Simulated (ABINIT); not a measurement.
## A GW chain in ABINIT: MgF2 (Sellaite)

Aim: the G0W0 gap of MgF2 (Sellaite) on PBE, step by step.

Main program and level: ABINIT 10.8.3; PBE and many-body steps on it, plane waves.

**1. The structure**

The structure is tetragonal, space group P4_2/mnm (No. 136). Conventional cell: a = 4.625 Å, b = 4.625 Å, c = 3.052 Å, α = 90.00°, β = 90.00°, γ = 90.00°. Mg has 6 F at 1.98 to 2.00 Å nearest. Nearest to F lie 3 Mg at 1.98 to 2.00 Å. Farther neighbours and most contacts between anions are not listed.

The cell and positions come from the Crystallography Open Database and are kept as given unless a step says otherwise.

**2. Ground state**

This step: ABINIT 10.8.3; DFT, PBE, plane waves, norm-conserving pseudopotentials.

The ground-state density comes first.

The input, run.abi:

```
acell 3*1.0 Angstrom
rprim 
  4.625000000000 0.000000000000 0.000000000000
  0.000000000000 4.625000000000 0.000000000000
  0.000000000000 0.000000000000 3.052000000000
ntypat 2
znucl 12 9
natom 6
typat 1 1 2 2 2 2
xred 
  0.000000000000 0.000000000000 0.000000000000
  0.500000000000 0.500000000000 0.500000000000
  0.303000000000 0.303000000000 0.000000000000
  0.197000000000 0.803000000000 0.500000000000
  0.697000000000 0.697000000000 0.000000000000
  0.803000000000 0.197000000000 0.500000000000
pp_dirpath "pseudos"
pseudos "Mg.upf, F.upf"
ecut 38
ngkpt 4 4 6
nshiftk 1
shiftk 0 0 0
kptopt 1
chksymbreak 0
nband 31
occopt 1
tolvrs 1e-10
nstep 60
prtwf 0
optforces 0
optstress 0
indata_prefix "in"
outdata_prefix "out"
tmpdata_prefix "tmp"
```

Run with:

```
OMP_NUM_THREADS=1 mpirun -n 4 abinit run.abi > log
```

Numbers of over 12 decimals in the logs are rounded to 6 here.

What it wrote:

```text
.Version 10.8.3 of ABINIT. v10.8.2 released Aug 2026.

 Symmetries : space group P4_2/m n m (#136); Bravais tP (primitive tetrag.)
================================================================================
 Values of the parameters that define the memory need of the present run
     intxc =       0    ionmov =       0      iscf =       7    lmnmax =       5
     lnmax =       5     mgfft =      50  mpssoang =       3    mqgrid =    3001
     natom =       6  nloc_mem =       1    nspden =       1   nspinor =       1
    nsppol =       1      nsym =      16    n1xccc =    2501    ntypat =       2
    occopt =       1   xclevel =       2
-    mband =          31        mffmem =           1         mkmem =           6
       mpw =        4972          nfft =       90000          nkpt =          24
================================================================================
  Rough estimation (10% accuracy) of disk space for files :
================================================================================

--------------------------------------------------------------------------------
------------- Echo of variables that govern the present computation ------------
--------------------------------------------------------------------------------
 -outvars: echo values of preprocessed input variables --------
            acell      1.8897261259E+00  1.8897261259E+00  1.8897261259E+00 Bohr

      chksymbreak           0
             ecut      3.80000000E+01 Hartree
-          fftalg         312

              ixc     -101130
              kpt      0.00000000E+00  0.00000000E+00  0.00000000E+00
                       2.50000000E-01  0.00000000E+00  0.00000000E+00
                       5.00000000E-01  0.00000000E+00  0.00000000E+00
                       2.50000000E-01  2.50000000E-01  0.00000000E+00
                       5.00000000E-01  2.50000000E-01  0.00000000E+00
                       5.00000000E-01  5.00000000E-01  0.00000000E+00
                       0.00000000E+00  0.00000000E+00  1.66666667E-01
                       2.50000000E-01  0.00000000E+00  1.66666667E-01
                       5.00000000E-01  0.00000000E+00  1.66666667E-01
   [... 13 further rows ...]
                       5.00000000E-01  2.50000000E-01  5.00000000E-01
                       5.00000000E-01  5.00000000E-01  5.00000000E-01
         kptrlatt        4    0    0      0    4    0      0    0    6
          kptrlen      3.46046648E+01
P           mkmem           6
            natom           6
            nband          31
            ngfft          50      50      36
             nkpt          24
            nstep          60
             nsym          16
           ntypat           2
              occ      2.000000  2.000000  2.000000  2.000000  2.000000  2.000000
                       2.000000  2.000000  2.000000  2.000000  2.000000  2.000000
                       2.000000  2.000000  2.000000  2.000000  2.000000  2.000000
                       2.000000  2.000000  2.000000  2.000000  2.000000  2.000000
                       0.000000  0.000000  0.000000  0.000000  0.000000  0.000000
                       0.000000
        optforces           0
        optstress           0
            prtwf           0
            rprim      4.6250000000E+00  0.0000000000E+00  0.0000000000E+00
[...]
spgroup         136

           tolvrs      1.00000000E-10

             xred      0.0000000000E+00  0.0000000000E+00  0.0000000000E+00
[...]
znucl       12.00000    9.00000

================================================================================

 chkinp: Checking input parameters for consistency.

================================================================================
== DATASET  1 ==================================================================
-   mpi_nproc: 4, omp_nthreads: 1 (-1 if OMP is not activated)

--- !DatasetInfo
iteration_state: {dtset: 1, }
dimensions: {natom: 6, nkpt: 24, mband: 31, nsppol: 1, nspinor: 1, nspden: 1, mpw: 4972, }
cutoff_energies: {ecut:  38.0, pawecutdg:  -1.0, }
electrons: {nelect:   4.80000000E+01, charge:   0.00000000E+00, occopt:   1.00000000E+00, tsmear:   1.00000000E-02, }

 Real(R)+Recip(G) space primitive vectors, cartesian coordinates (Bohr,Bohr^-1):
 R(1)=  8.7399833  0.0000000  0.0000000  G(1)=  0.1144167  0.0000000  0.0000000
 R(2)=  0.0000000  8.7399833  0.0000000  G(2)=  0.0000000  0.1144167  0.0000000
 R(3)=  0.0000000  0.0000000  5.7674441  G(3)=  0.0000000  0.0000000  0.1733870
 Unit cell volume ucvol=  4.4055954E+02 bohr^3
 Angles (23,13,12)=  9.00000000E+01  9.00000000E+01  9.00000000E+01 degrees

 getcut: wavevector=  0.0000  0.0000  0.0000  ngfft=  50  50  36
         ecut(hartree)=     38.000   => boxcut(ratio)=   2.06159

--- Pseudopotential description ------------------------------------------------
- Mg Generated using ONCVPSP code by D. R. Hamann
- 12.00000  10.00000  171031                  znucl, zion, pspdat
12 -101130 1 -1 1510                          pspcod,pspxc,lmax,lloc,mmax
     nproj     2     2     0
  pspatm : epsatm=    9.22893308
         --- l  ekb(1:nproj) -->
[...]
pspatm: atomic psp has been read  and splines computed

- F Generated using ONCVPSP code by D. R. Hamann
-  9.00000   7.00000  171031                  znucl, zion, pspdat
12 -101130 2 -1 832                           pspcod,pspxc,lmax,lloc,mmax
     nproj     2     2     1
  pspatm : epsatm=    4.87625608
         --- l  ekb(1:nproj) -->
[...]
2   -2.441503
 pspatm: atomic psp has been read  and splines computed

   1.82221874E+03                                ecore*ucvol(ha*bohr**3)
--------------------------------------------------------------------------------

_setup2: Arith. and geom. avg. npw (full set) are    4929.677    4929.657

================================================================================

--- !BeginCycle
iteration_state: {dtset: 1, }
solver: {iscf: 7, nstep: 60, nline: 4, wfoptalg: 0, }
tolerances: {tolvrs: 1.00E-10, }

     iter   Etot(hartree)      deltaE(h)  residm     vres2
 ETOT  1  -217.60160532008    -2.176E+02 1.137E-01 4.162E+02
 ETOT  2  -217.70383413591    -1.022E-01 1.231E-02 3.175E+02
 ETOT  3  -217.84570715021    -1.419E-01 9.310E-03 5.430E+00
 ETOT  4  -217.84778718078    -2.080E-03 8.908E-04 5.796E-02
 ETOT  5  -217.84779632423    -9.143E-06 4.975E-04 6.472E-03
 ETOT  6  -217.84779712932    -8.051E-07 8.009E-04 2.284E-04
 ETOT  7  -217.84779715915    -2.983E-08 2.271E-04 1.622E-05
 ETOT  8  -217.84779716270    -3.549E-09 3.112E-04 4.313E-07
 ETOT  9  -217.84779716271    -1.063E-11 7.034E-05 2.722E-09
 ETOT 10  -217.84779716271     6.935E-12 8.884E-05 1.912E-10
 ETOT 11  -217.84779716273    -2.206E-11 1.872E-05 3.869E-12

 At SCF step   11       vres2   =  3.87E-12 < tolvrs=  1.00E-10 =>converged.

--- !ResultsGS
iteration_state: {dtset: 1, }
comment   : Summary of ground state results
lattice_vectors:
- [  8.7399833,   0.0000000,   0.0000000, ]
- [  0.0000000,   8.7399833,   0.0000000, ]
- [  0.0000000,   0.0000000,   5.7674441, ]
lattice_lengths: [   8.73998,    8.73998,    5.76744, ]
lattice_angles: [ 90.000,  90.000,  90.000, ] # degrees, (23, 13, 12)
lattice_volume:   4.4055954E+02
convergence: {deltae: -2.206E-11, res2:  3.869E-12, residm:  1.872E-05, diffor:  0.000E+00, }
etotal    :  -2.17847797E+02
entropy   :   0.00000000E+00
fermie    :   2.49386954E-03
cartesian_stress_tensor: null
pressure_GPa: null
xred      :
- [  0.0000E+00,   0.0000E+00,   0.0000E+00, Mg]
- [  5.0000E-01,   5.0000E-01,   5.0000E-01, Mg]
- [  3.0300E-01,   3.0300E-01,   0.0000E+00,  F]
- [  1.9700E-01,   8.0300E-01,   5.0000E-01,  F]
- [  6.9700E-01,   6.9700E-01,   0.0000E+00,  F]
- [  8.0300E-01,   1.9700E-01,   5.0000E-01,  F]
cartesian_forces: null
force_length_stats: {min: null, max: null, mean: null, }

 Integrated electronic density in atomic spheres:
 ------------------------------------------------
 Atom  Sphere_radius  Integrated_density
[...]
================================================================================

 ----iterations are completed or convergence reached----

 Mean square residual over all n,k,spin=   52.885E-09; max=  18.720E-06
 reduced coordinates (array xred) for    6 atoms
[...]
0.500000000000      0.500000000000      0.500000000000
       0.303000000000      0.303000000000      0.000000000000
       0.197000000000      0.803000000000      0.500000000000
       0.697000000000      0.697000000000      0.000000000000
       0.803000000000      0.197000000000      0.500000000000
 rms dE/dt=  0.0000E+00; max dE/dt=  0.0000E+00; dE/dt below (all hartree)
    1       0.000000000000      0.000000000000      0.000000000000
    2       0.000000000000      0.000000000000      0.000000000000
    3       0.000000000000      0.000000000000      0.000000000000
    4       0.000000000000      0.000000000000      0.000000000000
    5       0.000000000000      0.000000000000      0.000000000000
    6       0.000000000000      0.000000000000      0.000000000000

 cartesian coordinates (angstrom) at end:
    1      0.000000     0.000000     0.000000
    2      2.312500     2.312500     1.526000
    3      1.401375     1.401375     0.000000
    4      0.911125     3.713875     1.526000
    5      3.223625     3.223625     0.000000
    6      3.713875     0.911125     1.526000
 length scales=  1.889726125908  1.889726125908  1.889726125908 bohr
              =  1.000000000000  1.000000000000  1.000000000000 angstroms
 prteigrs : about to open file out_EIG
 Fermi (or HOMO) energy (hartree) =   0.00249   Average Vxc (hartree)=  -0.36469
 Eigenvalues (hartree) for nkpt=  24  k points:
 kpt#   1, nband= 31, wtk=  0.01042, kpt=  0.0000  0.0000  0.0000 (reduced coord)
  -2.60284   -2.60280   -1.38260   -1.38260   -1.38153   -1.38153   -1.38141   -1.38130
  -0.75687   -0.72649   -0.72649   -0.72411   -0.14666   -0.08852   -0.07403   -0.07403
  -0.06725   -0.06618   -0.04252   -0.04252   -0.02461   -0.00954   -0.00954    0.00249
   0.26531    0.45470    0.45470    0.51035    0.53508    0.58463    0.59402
 prteigrs : prtvol=0 or 1, do not print more k-points.

--- !EnergyTerms
iteration_state     : {dtset: 1, }
comment             : Components of total free energy in Hartree
kinetic             :  1.33332188904123E+02
hartree             :  7.02615906875514E+01
xc                  : -3.83111410592943E+01
Ewald energy        : -1.24931702858674E+02
psp_core            :  4.13614641667689E+00
local_psp           : -2.15603532179731E+02
non_local_psp       : -4.67313470733817E+01
total_energy        : -2.17847797162729E+02
total_energy_eV     : -5.92794055143114E+03
band_energy         : -3.42784362078900E+01

== END DATASET(S) ==============================================================
================================================================================

 -outvars: echo values of variables after computation  --------
           etotal     -2.1784779716E+02
            nband          31
             nkpt          24
          spgroup         136
 [... the other variables as echoed above ...]

 Calculation completed.
```

It took 60 s on 4 MPI ranks of Intel Xeon Platinum 8259CL at 2.50GHz (Skylake/Cascade Lake), shared host; peak memory 0.39 GiB; 4 min of CPU time.

Numbers from this step:

* total energy: -5927.9406 eV
* gap: 7.152 eV
* k of the valence top: 0, 0, 0
* k of the conduction bottom: 0, 0, 0
* least direct gap: 7.152 eV

The gap is direct, at Γ.

(Part 1 of 3 ends here.)

[Paths, hosts, dates, memory and timing lines, banners, echoed tables and standing remarks are left out of the program output.]

[Logs are printed without paths, hosts, clocks, repeated set-up lines and the standing remarks that a program may print on its own settings, such as how far it seeks lower states.]

[Runs of the session that timed out or met a known fault of the program may be left out.]

[Hosts, paths, dates, database ids (printed as entryN), source tags and the programs' standing remarks are cut or masked in the printed files.]

[G0W0 gaps are taken among the corrected bands and points alone; a level outside them can change the order at an edge.]

[Where the unnamed code stands beside ABINIT at settings called matched, ABINIT's density can come from a denser mesh and the files from another edition; pairs whose starting gaps differed by over 0.03 eV were left out, so agreement reads better than it is.]
